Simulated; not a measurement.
# MgSc2S4 (Fd-3m):Rb_Mg, thermodynamic levels from a 56-atom cell

Charge states of Rb_Mg in MgSc2S4 (Fd-3m), set against the band edges. Model: a cell of 56 host atoms with 1 Mg taken out and 1 Rb put in.

Calculated with an electronic-structure code; place-levels on PBEsol runs: charge-transition levels and formation energies with image-charge correction and potential alignment at the atomic sites.

**1. Starting point**

The cell holds 56 atoms: 7 Mg, 1 Rb, 16 Sc and 32 S. Cell: a = 10.581 Å, b = 10.581 Å, c = 10.581 Å, α = 90.0°, β = 90.0°, γ = 90.0°. It derives from MgSc2S4 (space group Fd-3m). Nearest the centre at fractional (0.250, 0.750, 0.750): Rb6 at 0.00 Å, S26 at 2.44 Å, S42 at 2.44 Å, S38 at 2.44 Å, S54 at 2.44 Å, Sc24 at 4.39 Å, Sc13 at 4.39 Å, Sc12 at 4.39 Å.

The host's dielectric constants go in as inputs: 6.61 for the electrons alone, 15.67 with the ions, from a response run on this crystal (DFPT, PBEsol) at that run's own cell.

The cell's shortest repeat is 10.6 Å.

**2. The runs of each charge state**

Levels follow from differences of total energies between charge states, each relaxed by itself.

Random displacements of about 0.05 Å break the site symmetry at the start, so that the relaxation can reach a distorted minimum if there is one. Forces are taken at one point at (¼, ¼, ¼). The cell holds 1 electron more than the neutral one, with a uniform background that keeps it neutral on the whole.

The sampling was tested on the host first: at the k-points planned (1x1x1 shifted 0.25 0.25 0.25) its energy lies 0.000 eV an atom from the dense-mesh value, under the bound of 0.02 eV set for this test; that bounds the host's error, not the defect's.

One state's input; the others differ in charge, spin, start and seed, and in occupations where the table says so.

The input, qm1.relax/input.yaml:

```yaml
crystal:
  lattice:
    - [10.58071308, 0.0, 0.0]
    - [0.0, 10.58071308, 0.0]
    - [0.0, 0.0, 10.58071308]
  atoms:
    - { symbol: Mg, position: [0.0, 0.0, 0.0] }
    - { symbol: Mg, position: [0.0, 0.5, 0.5] }
[... 3 atom lines left out ...]
    - { symbol: Rb, position: [0.25, 0.75, 0.75] }
[... 2 atom lines left out ...]
    - { symbol: Sc, position: [0.125, 0.125, 0.625] }
    - { symbol: Sc, position: [0.125, 0.625, 0.125] }
[... 1 atom line left out ...]
    - { symbol: Sc, position: [0.625, 0.625, 0.625] }
    - { symbol: Sc, position: [0.375, 0.375, 0.625] }
    - { symbol: Sc, position: [0.375, 0.875, 0.125] }
[... 1 atom line left out ...]
    - { symbol: Sc, position: [0.875, 0.875, 0.625] }
    - { symbol: Sc, position: [0.375, 0.125, 0.875] }
    - { symbol: Sc, position: [0.375, 0.625, 0.375] }
[... 1 atom line left out ...]
    - { symbol: Sc, position: [0.875, 0.625, 0.875] }
    - { symbol: Sc, position: [0.125, 0.375, 0.875] }
    - { symbol: Sc, position: [0.125, 0.875, 0.375] }
[... 1 atom line left out ...]
    - { symbol: Sc, position: [0.625, 0.875, 0.875] }
[... 1 atom line left out ...]
    - { symbol: S, position: [0.38308278, 0.61691722, 0.61691722] }
[... 11 atom lines left out ...]
    - { symbol: S, position: [0.11691722, 0.61691722, 0.88308278] }
[... 3 atom lines left out ...]
    - { symbol: S, position: [0.38308278, 0.88308278, 0.88308278] }
[... 2 atom lines left out ...]
    - { symbol: S, position: [0.13308278, 0.36691722, 0.63308278] }
[... 4 atom lines left out ...]
    - { symbol: S, position: [0.13308278, 0.63308278, 0.36691722] }
[... 1 atom line left out ...]
    - { symbol: S, position: [0.63308278, 0.63308278, 0.86691722] }
[... 1 atom line left out ...]
    - { symbol: S, position: [0.11691722, 0.88308278, 0.61691722] }
[... 1 atom line left out ...]
    - { symbol: S, position: [0.61691722, 0.88308278, 0.11691722] }
  host:
    repeats: [1, 1, 1]
    atoms:
      - { symbol: Mg, position: [0.0, 0.0, 0.0] }
      - { symbol: Mg, position: [0.0, 0.5, 0.5] }
      # ... 54 more atoms of the perfect host
total_charge: -1
basis:
  ecutwfc: 420
  xc_grid: 2
hamiltonian:
  xc: pbesol
kpoints:
  mp_grid: { grid: [1, 1, 1], shift: [0.25, 0.25, 0.25] }
scf:
  occupations: { method: fixed }
  max_iter: 60
output:
  forces: true
  charged_corrections:
    epsilon: 6.61
    static_epsilon: 15.67
    defect_position: [0.25, 0.75, 0.75]
relax:
  f_tol: 0.02
  max_steps: 80
  random_displacement: { amplitude: 0.05, seed: 7691 }
checkpoint:
  write: "../qm1.relax.run"
  compress: false
  write_wavefunctions: true
  write_every: 100000
```

The run is started by

```
$ dft run input.yaml --threads 4 --pin off --max-ram 7536MiB --backend cpu --events-out ev --progress --plain --runs-dir out
```

Defect states can disperse in a cell of this size, so the energy is taken again at a 2×2×2 shifted mesh, on the relaxed structure.

The run of this state that the levels use, under PBEsol:

The input, qm1.point/input.yaml:

```yaml
crystal:
  checkpoint: "../qm1.relax.run"
  host: checkpoint
total_charge: -1
basis:
  ecutwfc: 420
  xc_grid: 2
hamiltonian:
  xc: pbesol
kpoints:
  mp_grid: { grid: [2, 2, 2], shift: [0.5, 0.5, 0.5] }
scf:
  occupations: { method: fermi_dirac, width: 0.01 }
  max_iter: 60
output:
  forces: true
  eigenvalues: true
  charged_corrections:
    epsilon: 6.61
    static_epsilon: 15.67
    defect_position: [0.25, 0.75, 0.75]
  eigenstates: { localisation: true }
  populations: true
  band_densities: [{ bands: [v1, v1] }, { bands: [c1, c1] }]
  write_density: true
  write_potential: true
  volumetric_format: npy
checkpoint:
  read: "../qm1.relax.run"
  write: "../qm1.point.run"
  compress: false
  write_wavefunctions: false
  write_every: 100000
```

Relaxations under PBEsol at one point at (¼, ¼, ¼); times on 4 threads of Intel Xeon 6975P-C (Granite Rapids), shared host:

| charge | moment (μB) | occupations | outcome | steps | largest displacement against the far atoms (Å) | time |
| --- | --- | --- | --- | --- | --- | --- |
| −1 | 0 | fixed | converged | 7 | 0.35 | 68 s |
| 0 | 1 | fixed | converged | 9 | 0.51 | 2.8 min |

Single points under PBEsol at a 2×2×2 shifted mesh; times on 4 threads of Intel Xeon 6975P-C (Granite Rapids), shared host:

| charge | moment (μB) | occupations | outcome | time |
| --- | --- | --- | --- | --- |
| −1 | 0 | fermi-dirac | converged | 72 s |
| 0 | 1 | fermi-dirac | converged | 2.6 min |

Distances (Å) from Rb6 to the nearest atoms after relaxation with PBEsol:

| charge | moment (μB) | 1. | 2. | 3. | 4. | 5. | 6. |
| --- | --- | --- | --- | --- | --- | --- | --- |
| −1 | 0 | S 2.78 | S 2.78 | S 2.78 | S 2.80 | S 4.32 | S 4.32 |
| 0 | 1 | S 2.73 | S 2.74 | S 2.88 | S 2.89 | S 3.91 | S 3.96 |

**3. place-levels, PBEsol**

A charged cell interacts with its images and the background, and its potential has another zero than the host's. place-levels removes the first by a point-charge model, screened by the static dielectric constant since the ions have relaxed around the charge, and the second by comparing potentials at atoms far from the defect.

The host is a run of the defect-free crystal in the same cutoffs, grids and k-points, so that basis and sampling errors cancel in part in the differences. Its band edges come from a run of the primitive cell that searches the zone for them. Chemical potentials are energies per atom of Mg (hcp) and Rb (bcc), run with the same functional and cutoff.

The input, levels.point.yaml:

```yaml
host:
  run: host.point.run
  levels_from: { run: edges.point.run }
states: [qm1.point.run, q0_M1.point.run]
geometry_from:
  qm1.point.run: qm1.relax.run
  q0_M1.point.run: q0_M1.relax.run
  host.point.run: host.relax.run
chemical_potentials:
  Mg:
    energy: -1912.053531
    dataset: "<sha256 of the dataset>"
  Rb:
    energy: -3216.989095
    dataset: "<sha256 of the dataset>"
epsilon: 6.61
static_epsilon: 15.67
vertical:
  - { from: qm1.point.run, to: qm1.point_neutral.run }
```

The run is started by

```
$ dft place-levels levels.point.yaml -- --threads 4 --pin off --max-ram 7536MiB
```

Numbers of over 12 decimals in the logs are rounded to 6 here.

What it wrote:

```text
[... repeated set-up lines and file paths are left out, and long positions are rounded to six places ...]
(0/-1) 0.014 eV above the valence edge, 1.450 eV under the conduction edge
formation energy of charge 0: +3.284 eV with the Fermi level at the valence edge
formation energy of charge -1: +3.298 eV with the Fermi level at the valence edge
vertical -1 to 0: no energy, since no alignment is typed
  the change from vertical[0].from (qm1.point.run) to vertical[0].to (qm1.point_neutral.run): by its potential at epsilon 6.61 it stands at 0.047 0.564 0.571, with an rms radius of about 8.2 Å (4.6 4.8 4.8 Å across the planes of the cell's vectors); [...]
  edges by pbesol of host.levels_from (edges.point.run), its mesh sampled to repeats of 37.41 Å (the valence edge +0.133 eV and the conduction edge -0.382 eV from those of the host's own run), gap 1.464 eV; the host is sampled to repeats of 29.93 Å
  the defect's cells are sampled to repeats of 29.93 Å, like sampling
  charge 0: +0.000 eV for its dipole among its images, +0.000 omitted
  charge -1: -78792.8415 eV with its correction of -0.055 eV, at epsilon 15.67, aligned at sites: +0.1786 eV, mean over 23 atomic sites at or beyond 5.29 Å from the defect at [0.2500, 0.7500, 0.7500], with +0.000000 for the charge's moments and without [...]
  of states[1] (q0_M1.point.run): its alignment with the host at atomic sites is doubtful: the mean over the far sites moves by +0.0665 eV from their farther parts to their nearer, more than 0.05 eV. [...]
  of states[0] (qm1.point.run): it parts from the run at its places by a charge that spreads by about 4.8 Å along one vector (1.8 Å or more is wide), by its potential at epsilon 6.61, taken for that of held ions (one typed too small widens it), where the cell [...]
  of vertical[0].from (qm1.point.run): it parts from the run at its places by a charge that spreads by about 4.8 Å along one vector (1.8 Å or more is wide), by its potential at epsilon 6.61, taken for that of held ions (one typed too small widens it), where [...]
  vertical[0].to (qm1.point_neutral.run): levels filled in part (TS 0.014 eV): its energy is of no whole electron's
```

It took 0.19 s on 4 threads of Intel Xeon 6975P-C (Granite Rapids), shared host.

Under PBEsol the gap is 1.46 eV, (0/−1) 0.01 eV.

Levels between the charges placed, in eV above the valence top:

|  | gap (eV) | (0/−1) |
| --- | --- | --- |
| PBEsol | 1.46 | 0.01 |

Corrections by state:

| charge | moment (μB) | image terms and alignment (eV) | band filling (eV) | ε used | over the lowest of its charge, as the program ranks them, band filling apart (eV) |
| --- | --- | --- | --- | --- | --- |
| 0 | 1.0 | 0.000 | - | - | 0.000 |
| −1 | 0.0 | -0.055 | - | 15.67 | 0.000 |

The charged structures listed were also run neutral, and place-levels reads from each pair, by the potential or the spins, how wide the charge is by which they differ; that can be the carrier of either run.

| charge | rms radius (Å) | spread where it is widest against the cell (Å) | wide from (Å) | reading |
| --- | --- | --- | --- | --- |
| −1 | 8.2 | 4.83 | 1.83 | wide |

The neutral runs of these pairs need not share the spin of the lowest neutral state, and very wide values only mean spread over the cell.

From the program's caveats on the states, each cut to its opening words:

- charge 0 (1 μB): its alignment with the host at atomic sites is doubtful: the mean over the far sites moves by +0.0665 eV from their farther parts to their nearer, more than [...]
- charge 0 (1 μB): its moments are held at its close (magnetization.spin_locking), by a field of 0.029 eV a Bohr magneton, and its energy and levels are of the state that this [...]
- charge −1: it parts from the run at its places by a charge that spreads by about 4.8 Å along one vector (1.8 Å or more is wide), by its potential at epsilon 6.61, taken [...]
- charge −1: its alignment with the host at atomic sites is doubtful: the mean over the far sites moves by +0.0701 eV from their farther parts to their nearer, more than [...]

Chemical potentials of the elements' reference phases, run alike. Formation energies (elemental references), with the Fermi level at the valence top and at the conduction bottom (gap 1.46 eV):

| charge | at valence top (eV) | at conduction bottom (eV) | correction included (eV) |
| --- | --- | --- | --- |
| 0 | 3.28 | 3.28 | 0.00 |
| −1 | 3.30 | 1.83 | -0.06 |

```csv
Fermi level (eV),lowest formation energy (eV)
0.00,3.28
0.13,3.16
0.27,3.03
0.40,2.90
0.53,2.77
0.66,2.63
0.80,2.50
0.93,2.37
1.06,2.23
1.20,2.10
1.33,1.97
1.46,1.83
```

**4. Effect of the sampling**

The relaxations' own energies give the levels at their sampling, for comparison.

The input, levels.relax_mesh.yaml:

```yaml
host:
  run: host.relax.run
  levels_from: { run: edges.relax.run }
states: [qm1.relax.run, q0_M1.relax.run]
chemical_potentials:
  Mg:
    energy: -1912.053531
    dataset: "<sha256 of the dataset>"
  Rb:
    energy: -3216.989095
    dataset: "<sha256 of the dataset>"
```

The run is started by

```
$ dft place-levels levels.relax_mesh.yaml -- --threads 4 --pin off --max-ram 7536MiB
```

What it wrote:

```text
(0/-1) 0.068 eV above the valence edge, 1.395 eV under the conduction edge
formation energy of charge 0: +3.227 eV with the Fermi level at the valence edge
formation energy of charge -1: +3.295 eV with the Fermi level at the valence edge
  edges by pbesol of host.levels_from (edges.relax.run), its mesh sampled to repeats of 37.41 Å (the valence edge +0.132 eV and the conduction edge -0.382 eV from those of the host's own run), gap 1.464 eV; the host is sampled to repeats of 14.96 Å
[... the lines on each state left out ...]
```

The job ended after 0.09 s (4 threads).

Levels between neighbouring charges, in eV above the valence top:

|  | gap (eV) | (0/−1) |
| --- | --- | --- |
| one point at (¼, ¼, ¼) | 1.46 | 0.07 |
| a 2×2×2 shifted mesh | 1.46 | 0.01 |

Going from one point at (¼, ¼, ¼) to a 2×2×2 shifted mesh moves the levels that carry no band-filling term by up to 0.05 eV and formation energies against the elements by up to 0.06 eV.

**5. place-levels, LDA**

LDA on the same structure is run to see how far the result rests on the functional, though not on the errors that semilocal functionals share; the sampling changes too, to one point at (¼, ¼, ¼), so differences hold both changes.

qm1.lda/input.yaml, as its differences from qm1.point/input.yaml of step 2:

```diff
@@ -8,5 +8,5 @@
 hamiltonian:
-  xc: pbesol
+  xc: lda
 kpoints:
-  mp_grid: { grid: [2, 2, 2], shift: [0.5, 0.5, 0.5] }
+  mp_grid: { grid: [1, 1, 1], shift: [0.25, 0.25, 0.25] }
 scf:
@@ -28,4 +28,3 @@
 checkpoint:
-  read: "../qm1.relax.run"
-  write: "../qm1.point.run"
+  write: "../qm1.lda.run"
   compress: false
```

Elapsed: 20 s, on 4 threads; peak memory 2 GiB; 73 s of CPU time.

The input, levels.lda.yaml:

```yaml
host:
  run: host.lda.run
  levels_from: { run: edges.lda.run }
states: [qm1.lda.run, q0_M1.lda.run]
geometry_from:
  qm1.lda.run: qm1.relax.run
  q0_M1.lda.run: q0_M1.relax.run
  host.lda.run: host.relax.run
chemical_potentials:
  Mg:
    energy: -1901.605549
    dataset: "<sha256 of the dataset>"
  Rb:
    energy: -3170.752033
    dataset: "<sha256 of the dataset>"
```

The run is started by

```
$ dft place-levels levels.lda.yaml -- --threads 4 --pin off --max-ram 7536MiB
```

What it wrote:

```text
(0/-1) 0.026 eV above the valence edge, 1.338 eV under the conduction edge
formation energy of charge 0: +2.870 eV with the Fermi level at the valence edge
formation energy of charge -1: +2.896 eV with the Fermi level at the valence edge
  edges by lda of host.levels_from (edges.lda.run), its mesh sampled to repeats of 37.41 Å (the valence edge +0.135 eV and the conduction edge -0.388 eV from those of the host's own run), gap 1.364 eV; the host is sampled to repeats of 14.96 Å
[... the lines on each state left out ...]
```

Wall time 0.13 s (4 threads).

Under LDA the gap is 1.36 eV, (0/−1) 0.03 eV.

**6. The ladder**

Levels between neighbouring charges, in eV above each run's own valence top:

|  | gap (eV) | (0/−1) | CPU time a state at this stage (restarts are quicker than cold starts) |
| --- | --- | --- | --- |
| PBEsol, 2×2×2 shifted mesh | 1.46 | 0.01 | 7.2 min |
| LDA on PBEsol structures, (¼, ¼, ¼) | 1.36 | 0.03 | 2.4 min |

**7. Results**

| Property | Result |
| --- | --- |
| gap of the host | 1.46 eV (PBEsol) |
| level (0/minus 1) | 0.01 eV above the valence top |
| lowest of the charges placed, just above the valence top (0.02 eV) | −1 |
| lowest of the charges placed, just below the conduction bottom (0.02 eV) | −1 |
| lowest formation energy at mid-gap of the charges run, elemental references | 2.57 eV |

In words: Of the charges placed (−1 and 0), −1 is the lowest from 0.02 eV above the valence top to 0.02 eV below the conduction bottom, a gap of 1.46 eV. (0/−1) lies 0.01 eV from a band edge, less than the doubt on such levels. Charges above 0 and below −1 were not placed, so these runs say nothing of levels that involve them. States placed: 0 at 1 μB; −1 at 0 μB. Other spin states or structures, where not listed, weren't placed. Rb is taken at its element; compounds, which aren't counted here, bound the chemical potentials and would shift these formation energies. Going from one point at (¼, ¼, ¼) to a 2×2×2 shifted mesh moves the levels that carry no band-filling term by up to 0.05 eV and formation energies against the elements by up to 0.06 eV. The program doubts the alignment of potentials for at least one state, a sign that the cell is small. Keep in mind: PBEsol makes the gap too small and tends to spread out bound carriers.

[Logs are printed without paths, hosts, clocks, repeated set-up lines and the standing remarks that a program may print on its own settings, such as how far it seeks lower states.]

[Hosts, paths, dates, database ids (printed as entryN), source tags and the programs' standing remarks are cut or masked in the printed files.]

[Where a table of states has a column of steps, it counts the stored structures, which are thinned; the runs took as many ionic steps or more.]

[A defect's name tells the site on which it was built; relaxed atoms can leave that site.]

[For some hosts the program warned that the k-mesh of the response run may be too coarse for force constants and the static dielectric constant; such warnings are not shown here.]
